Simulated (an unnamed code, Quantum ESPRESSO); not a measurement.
# SmP (Fm-3m): phonons by linear response

How does SmP (Fm-3m) vibrate, and is this structure a minimum?

Main program and level: Quantum ESPRESSO 7.5; DFT PBEsol, scalar-relativistic, plane waves, PseudoDojo norm-conserving, 4f in core pseudopotentials.

**1. The structure**

It takes space group Fm-3m (No. 225, cubic). Conventional cell: a = 5.760 Å, b = 5.760 Å, c = 5.760 Å, α = 90.00°, β = 90.00°, γ = 90.00°. Nearest to Sm lie 6 P at 2.88 Å. Nearest to P lie 6 Sm at 2.88 Å. Farther neighbours are not listed.

**2. A first look**

A cheap run with smearing and empty bands tells whether the crystal has a gap, which decides between fixed occupations and smearing later on.

Input file probe.in:

```
 &control
    calculation='scf',
    prefix='x',
    outdir='./tmp',
    pseudo_dir='./pseudo',
    tprnfor=.true.,
    tstress=.true.,
    verbosity='high',
 /
 &system
    ibrav=0,
    nat=2,
    ntyp=2,
    ecutwfc=42.0,
    input_dft='pbesol',
    occupations='smearing',
    smearing='gaussian',
    degauss=0.01,
 /
 &electrons
    conv_thr=1.0d-07,
    mixing_beta=0.7,
    electron_maxstep=100,
 /
ATOMIC_SPECIES
 Sm    150.3600  Sm.upf
 P      30.9738  P.upf
CELL_PARAMETERS angstrom
    -2.880000000    0.000000000    2.880000000
     0.000000000    2.880000000    2.880000000
    -2.880000000    2.880000000    0.000000000
ATOMIC_POSITIONS crystal
 Sm     0.000000000   0.000000000   0.000000000
 P      0.500000000   0.500000000   0.500000000
K_POINTS automatic
 6 6 6 0 0 0
```

Command:

```
> OMP_NUM_THREADS=1 mpirun -n 4 pw.x -nk 4 -in probe.in > probe.out
```

The program printed:

```text
[banners, grids, parts of the stress and lines that vanish by symmetry left out]
Program PWSCF v.7.5
     IMPORTANT: XC functional enforced from input :
     Exchange-correlation= PBESOL
                           (   1   4  10   8   0   0   0)
[...]
kinetic-energy cutoff     =      42.0000  Ry
     charge density cutoff     =     168.0000  Ry
     scf convergence threshold =      1.0E-07
[...]
Exchange-correlation= PBESOL
                           (   1   4  10   8   0   0   0)
[...]
48 Sym. Ops., with inversion, found
[...]
(     0          1          0      )
                  (     0          0          1      )
[...]
(  0.0000000  1.0000000  0.0000000 )
                  ( -0.0000000 -0.0000000  1.0000000 )
[...]
(     1          0         -1      )
[...]
( -0.0000000 -1.0000000 -0.0000000 )
[...]
(     0          1         -1      )
                  (     0          1          0      )
[...]
( -1.0000000  0.0000000  0.0000000 )
                  (  0.0000000  1.0000000 -0.0000000 )
[...]
number of k points=    16  Gaussian smearing, width (Ry)=  0.0100
[...]
End of self-consistent calculation
[...]
the Fermi energy is     9.5011 ev
!    total energy              =     -94.04013305 Ry
[...]
convergence has been achieved in   8 iterations
[...]
atom    1 type  1   force =    -0.00000000   -0.00000000    0.00000000
     atom    2 type  2   force =    -0.00000000    0.00000000   -0.00000000
[...]
Total force =     0.000000     Total SCF correction =     0.000000
[...]
total   stress  (Ry/bohr**3)                   (kbar)     P=      -21.69
[...]
XML data file, charge density, pseudopotentials, collected wavefunctions

   JOB DONE.
```

Wall time 1.6 s (4 MPI ranks of Arm Neoverse V2, shared host); 6 s of CPU time.

This step gave:

* volume per atom: 23.89 Å³
* pressure: -2.169 GPa
* gap on the k-mesh: 0 eV

No gap opens on this mesh, so smearing is kept; the start stands at -2.2 GPa.

**3. Relaxing the cell and atoms**

Frequencies change by per cents with a per cent of volume, so the structure is first brought to rest at this level of theory.

Input file relax.in:

```
 &control
    calculation='vc-relax',
    prefix='x',
    outdir='./tmp',
    pseudo_dir='./pseudo',
    tprnfor=.true.,
    tstress=.true.,
    forc_conv_thr=2.0d-05,
    etot_conv_thr=1.0d-07,
    nstep=40,
 /
 &system
    ibrav=0,
    nat=2,
    ntyp=2,
    ecutwfc=42.0,
    input_dft='pbesol',
    occupations='smearing',
    smearing='mv',
    degauss=0.02,
 /
 &electrons
    conv_thr=1.0d-11,
    mixing_beta=0.7,
    electron_maxstep=100,
 /
 &ions
 /
 &cell
    press_conv_thr=0.1,
 /
ATOMIC_SPECIES
 Sm    150.3600  Sm.upf
 P      30.9738  P.upf
CELL_PARAMETERS angstrom
    -2.880000000    0.000000000    2.880000000
     0.000000000    2.880000000    2.880000000
    -2.880000000    2.880000000    0.000000000
ATOMIC_POSITIONS crystal
 Sm     0.000000000   0.000000000   0.000000000
 P      0.500000000   0.500000000   0.500000000
K_POINTS automatic
 10 10 10 0 0 0
```

Command:

```
> OMP_NUM_THREADS=1 mpirun -n 4 pw.x -nk 4 -in relax.in > relax.out
```

The program printed:

```text
[banners, grids, parts of the stress and lines that vanish by symmetry left out]
[banner, memory and clock lines left out]
Program PWSCF v.7.5

[...]
Exchange-correlation= PBESOL
                           (   1   4  10   8   0   0   0)
[...]
kinetic-energy cutoff     =      42.0000  Ry
     charge density cutoff     =     168.0000  Ry
     scf convergence threshold =      1.0E-11
[...]
energy convergence thresh.=      1.0E-07
     force convergence thresh. =      2.0E-05
     press convergence thresh. =      1.0E-01
     Exchange-correlation= PBESOL
                           (   1   4  10   8   0   0   0)
[...]
48 Sym. Ops., with inversion, found
[...]
number of k points=    47  Marzari-Vanderbilt smearing, width (Ry)=  0.0200
[...]
End of self-consistent calculation
[...]
the Fermi energy is     9.6066 ev
!    total energy              =     -94.04050491 Ry
[...]
convergence has been achieved in  14 iterations
[...]
atom    1 type  1   force =     0.00000000    0.00000000    0.00000000
     atom    2 type  2   force =    -0.00000000   -0.00000000    0.00000000
     Total force =     0.000000     Total SCF correction =     0.000000
[...]
total   stress  (Ry/bohr**3)                   (kbar)     P=      -21.67
[...]
number of bfgs steps    =   0
[...]
CELL_PARAMETERS (angstrom)
[...]
ATOMIC_POSITIONS (crystal)
Sm              -0.0000000000        0.0000000000       -0.0000000000
P                0.5000000000        0.5000000000        0.5000000000
[...]
New effective cutoffs (rho, wfc):  169.18   42.31
[...]
End of self-consistent calculation
[...]
the Fermi energy is     9.7419 ev
!    total energy              =     -94.04091523 Ry
[...]
convergence has been achieved in   7 iterations
[...]
atom    1 type  1   force =    -0.00000000   -0.00000000    0.00000000
     atom    2 type  2   force =     0.00000000    0.00000000   -0.00000000
     Total force =     0.000000     Total SCF correction =     0.000000
[...]
total   stress  (Ry/bohr**3)                   (kbar)     P=      -12.26
[...]
number of bfgs steps    =   1
[...]
CELL_PARAMETERS (angstrom)
[...]
ATOMIC_POSITIONS (crystal)
Sm               0.0000000000        0.0000000000       -0.0000000000
P                0.5000000000        0.5000000000        0.5000000000
[...]
New effective cutoffs (rho, wfc):  170.80   42.71
[...]
End of self-consistent calculation
[...]
the Fermi energy is     9.9185 ev
!    total energy              =     -94.04109902 Ry
[...]
convergence has been achieved in   9 iterations
[...]
atom    1 type  1   force =    -0.00000000   -0.00000000    0.00000000
     atom    2 type  2   force =     0.00000000    0.00000000    0.00000000
     Total force =     0.000000     Total SCF correction =     0.000000
[...]
total   stress  (Ry/bohr**3)                   (kbar)     P=        0.40
[...]
number of bfgs steps    =   2
[...]
CELL_PARAMETERS (angstrom)
[...]
ATOMIC_POSITIONS (crystal)
[...]
New effective cutoffs (rho, wfc):  170.74   42.70
[...]
End of self-consistent calculation
[...]
the Fermi energy is     9.9129 ev
!    total energy              =     -94.04109921 Ry
[...]
convergence has been achieved in   6 iterations
[...]
atom    1 type  1   force =     0.00000000    0.00000000    0.00000000
     atom    2 type  2   force =    -0.00000000   -0.00000000   -0.00000000
     Total force =     0.000000     Total SCF correction =     0.000000
[...]
total   stress  (Ry/bohr**3)                   (kbar)     P=       -0.01
[...]
number of bfgs steps    =   3
[...]
small trust_radius: resetting bfgs history
[...]
CELL_PARAMETERS (angstrom)
[...]
ATOMIC_POSITIONS (crystal)
[...]
New effective cutoffs (rho, wfc):  170.74   42.70
[...]
End of self-consistent calculation
[...]
the Fermi energy is     9.9129 ev
!    total energy              =     -94.04109921 Ry
[...]
convergence has been achieved in   3 iterations
[...]
atom    1 type  1   force =     0.00000000    0.00000000    0.00000000
     atom    2 type  2   force =     0.00000000    0.00000000    0.00000000
     Total force =     0.000000     Total SCF correction =     0.000000
[...]
total   stress  (Ry/bohr**3)                   (kbar)     P=       -0.00
[...]
bfgs converged in   5 scf cycles and   4 bfgs steps
[...]
End of BFGS Geometry Optimization
     Final enthalpy           =     -94.0410992112 Ry
     File ./tmp/x.bfgs deleted, as requested
[...]
CELL_PARAMETERS (angstrom)
[...]
ATOMIC_POSITIONS (crystal)
Sm               0.0000000000        0.0000000000       -0.0000000000
P                0.5000000000        0.5000000000        0.5000000000
[...]
Final scf calculation at the relaxed structure.
[...]
kinetic-energy cutoff     =      42.0000  Ry
     charge density cutoff     =     168.0000  Ry
     scf convergence threshold =      1.0E-13
[...]
press convergence thresh. =      1.0E-01
     Exchange-correlation= PBESOL
                           (   1   4  10   8   0   0   0)
[...]
48 Sym. Ops., with inversion, found
[...]
number of k points=    47  Marzari-Vanderbilt smearing, width (Ry)=  0.0200
[...]
c_bands:  1 eigenvalues not converged
     c_bands:  1 eigenvalues not converged
     c_bands:  1 eigenvalues not converged
     c_bands:  1 eigenvalues not converged
[...]
End of self-consistent calculation
[...]
the Fermi energy is     9.9130 ev
!    total energy              =     -94.04092167 Ry
[...]
convergence has been achieved in  13 iterations
[...]
atom    1 type  1   force =     0.00000000    0.00000000   -0.00000000
     atom    2 type  2   force =    -0.00000000   -0.00000000    0.00000000
     Total force =     0.000000     Total SCF correction =     0.000000
[...]
total   stress  (Ry/bohr**3)                   (kbar)     P=       -0.82
[...]
XML data file, charge density, pseudopotentials, collected wavefunctions
```

The job ended after 14 s (4 MPI ranks; 54 s of CPU time).

Relaxation path:

```csv
step,energy less that of the first step (eV),largest force (eV/Å),pressure (GPa),volume (Å³)
1,0.0000,0.0000,-2.17,47.78
2,-0.0056,0.0000,-1.23,47.25
3,-0.0081,0.0000,0.04,46.58
4,-0.0081,0.0000,0.00,46.60
5,-0.0081,0.0000,0.00,46.60
6,-0.0057,0.0000,-0.08,46.60
```

```csv
"conventional cell, symmetrised",before,after,change
a (Å),5.760,5.712,-0.8 %
b (Å),5.760,5.712,-0.8 %
c (Å),5.760,5.712,-0.8 %
volume (Å³/atom),23.89,23.30,-2.5 %
```

Final coordinates:

```cif
data_structure
_symmetry_space_group_name_H-M 'P 1'
_symmetry_Int_Tables_number 1
_cell_length_a 4.0393
_cell_length_b 4.0393
_cell_length_c 4.0393
_cell_angle_alpha 60.000
_cell_angle_beta 60.000
_cell_angle_gamma 60.000
_cell_volume 46.60
loop_
_atom_site_label
_atom_site_type_symbol
_atom_site_fract_x
_atom_site_fract_y
_atom_site_fract_z
_atom_site_occupancy
Sm1 Sm 0.00000 0.00000 0.00000 1
P2 P 0.50000 0.50000 0.50000 1
```

The last row of the table of steps is pw.x's closing run on a basis chosen anew for the final cell, so its energy can jump.

This step gave:

```
volume per atom : 23.30 Å³
pressure        : -0.08200 GPa
```

The volume changes by -2.5 % from the cell with which this run began.

**4. Self-consistent run for the response**

Perturbation theory inherits every error of the wavefunctions, so the threshold is set near the limit of the arithmetic. Smearing stays on, as the first look found no gap above 0.3 eV.

Input file scf.in:

```
 &control
    calculation='scf',
    prefix='x',
    outdir='./tmp',
    pseudo_dir='./pseudo',
    tprnfor=.true.,
    tstress=.true.,
 /
 &system
    ibrav=0,
    nat=2,
    ntyp=2,
    ecutwfc=42.0,
    input_dft='pbesol',
    occupations='smearing',
    smearing='mv',
    degauss=0.02,
 /
 &electrons
    conv_thr=1.0d-12,
    mixing_beta=0.7,
    electron_maxstep=100,
 /
ATOMIC_SPECIES
 Sm    150.3600  Sm.upf
 P      30.9738  P.upf
CELL_PARAMETERS angstrom
    -2.856229434    0.000000000    2.856229434
     0.000000000    2.856229434    2.856229434
    -2.856229434    2.856229434    0.000000000
ATOMIC_POSITIONS crystal
 Sm     0.000000000   0.000000000   0.000000000
 P      0.500000000   0.500000000   0.500000000
K_POINTS automatic
 12 12 12 0 0 0
```

Command:

```
> OMP_NUM_THREADS=1 mpirun -n 4 pw.x -nk 4 -in scf.in > scf.out
```

The program printed:

```text
[banners, grids, parts of the stress and lines that vanish by symmetry left out]
[banner, memory and clock lines left out]
Program PWSCF v.7.5

[...]
Exchange-correlation= PBESOL
                           (   1   4  10   8   0   0   0)
[...]
kinetic-energy cutoff     =      42.0000  Ry
     charge density cutoff     =     168.0000  Ry
     scf convergence threshold =      1.0E-12
[...]
Exchange-correlation= PBESOL
                           (   1   4  10   8   0   0   0)
[...]
48 Sym. Ops., with inversion, found
[...]
number of k points=    72  Marzari-Vanderbilt smearing, width (Ry)=  0.0200
[...]
End of self-consistent calculation
[...]
the Fermi energy is     9.9387 ev
!    total energy              =     -94.04097165 Ry
[...]
convergence has been achieved in  13 iterations
[...]
atom    1 type  1   force =    -0.00000000   -0.00000000    0.00000000
     atom    2 type  2   force =     0.00000000   -0.00000000    0.00000000
     Total force =     0.000000     Total SCF correction =     0.000000
[...]
total   stress  (Ry/bohr**3)                   (kbar)     P=       -0.96
[...]
XML data file, charge density, pseudopotentials, collected wavefunctions
```

The job ended after 5.2 s (4 MPI ranks).

Read from the output:

```yaml
pressure: -0.09600 GPa
```

The cell stands at -0.096 GPa, close enough for phonons.

**5. Levels on a dense mesh**

The coupling is a sum over pairs of states at the Fermi level and needs a much denser mesh than the density does.

scf_fit.in, as its differences from scf.in of step 4:

```diff
@@ -17,5 +17,6 @@
     degauss=0.02,
+    la2F=.true.,
  /
  &electrons
-    conv_thr=1.0d-12,
+    conv_thr=1.0d-10,
     mixing_beta=0.7,
@@ -34,2 +35,2 @@
 K_POINTS automatic
- 12 12 12 0 0 0
+ 24 24 24 0 0 0
```

Command:

```
> OMP_NUM_THREADS=1 mpirun -n 4 pw.x -nk 4 -in scf_fit.in > scf_fit.out
```

The program printed:

```text
[banners, grids, parts of the stress and lines that vanish by symmetry left out]
[banner, memory and clock lines left out]
Program PWSCF v.7.5

[...]
Exchange-correlation= PBESOL
                           (   1   4  10   8   0   0   0)
[...]
kinetic-energy cutoff     =      42.0000  Ry
     charge density cutoff     =     168.0000  Ry
     scf convergence threshold =      1.0E-10
[...]
Exchange-correlation= PBESOL
                           (   1   4  10   8   0   0   0)
[...]
48 Sym. Ops., with inversion, found
[...]
number of k points=   413  Marzari-Vanderbilt smearing, width (Ry)=  0.0200
[...]
End of self-consistent calculation
[...]
the Fermi energy is     9.9527 ev
!    total energy              =     -94.04099825 Ry
[...]
convergence has been achieved in  11 iterations
[...]
atom    1 type  1   force =     0.00000000   -0.00000000    0.00000000
     atom    2 type  2   force =     0.00000000    0.00000000   -0.00000000
     Total force =     0.000000     Total SCF correction =     0.000000
[...]
total   stress  (Ry/bohr**3)                   (kbar)     P=       -1.08
[...]
XML data file, charge density, pseudopotentials, collected wavefunctions
```

The job ended after 23 s (4 MPI ranks).

Numbers from this step:

| Property | Result |
| --- | --- |
| pressure | -0.1080 GPa |

**6. Ground state**

The run on the dense mesh left its levels for the electron-phonon sums; ph.x needs the ground state on the coarse mesh, so pw.x runs once more in the same folder.

scf.in is that of step 4.

Command:

```
> OMP_NUM_THREADS=1 mpirun -n 4 pw.x -nk 4 -in scf.in > scf.out
```

The program printed:

```text
[banners, grids, parts of the stress and lines that vanish by symmetry left out]
[banner, memory and clock lines left out]
Program PWSCF v.7.5

[...]
Exchange-correlation= PBESOL
                           (   1   4  10   8   0   0   0)
[...]
kinetic-energy cutoff     =      42.0000  Ry
     charge density cutoff     =     168.0000  Ry
     scf convergence threshold =      1.0E-12
[...]
Exchange-correlation= PBESOL
                           (   1   4  10   8   0   0   0)
[...]
48 Sym. Ops., with inversion, found
[...]
number of k points=    72  Marzari-Vanderbilt smearing, width (Ry)=  0.0200
[...]
End of self-consistent calculation
[...]
the Fermi energy is     9.9387 ev
!    total energy              =     -94.04097165 Ry
[...]
convergence has been achieved in  13 iterations
[...]
atom    1 type  1   force =    -0.00000000   -0.00000000    0.00000000
     atom    2 type  2   force =     0.00000000   -0.00000000    0.00000000
     Total force =     0.000000     Total SCF correction =     0.000000
[...]
total   stress  (Ry/bohr**3)                   (kbar)     P=       -0.96
[...]
XML data file, charge density, pseudopotentials, collected wavefunctions
```

Run time: 5.2 s. Hardware: 4 MPI ranks; 20 s of CPU time.

Read from the output:

* pressure: -0.09600 GPa

(Part 1 of 4 ends here.)

[Host names and launcher messages were left out of these logs when they were recorded.]

[Logs are printed without paths, hosts, clocks, repeated set-up lines and the standing remarks that a program may print on its own settings, such as how far it seeks lower states.]

[Hosts, paths, dates, database ids (printed as entryN), source tags and the programs' standing remarks are cut or masked in the printed files.]
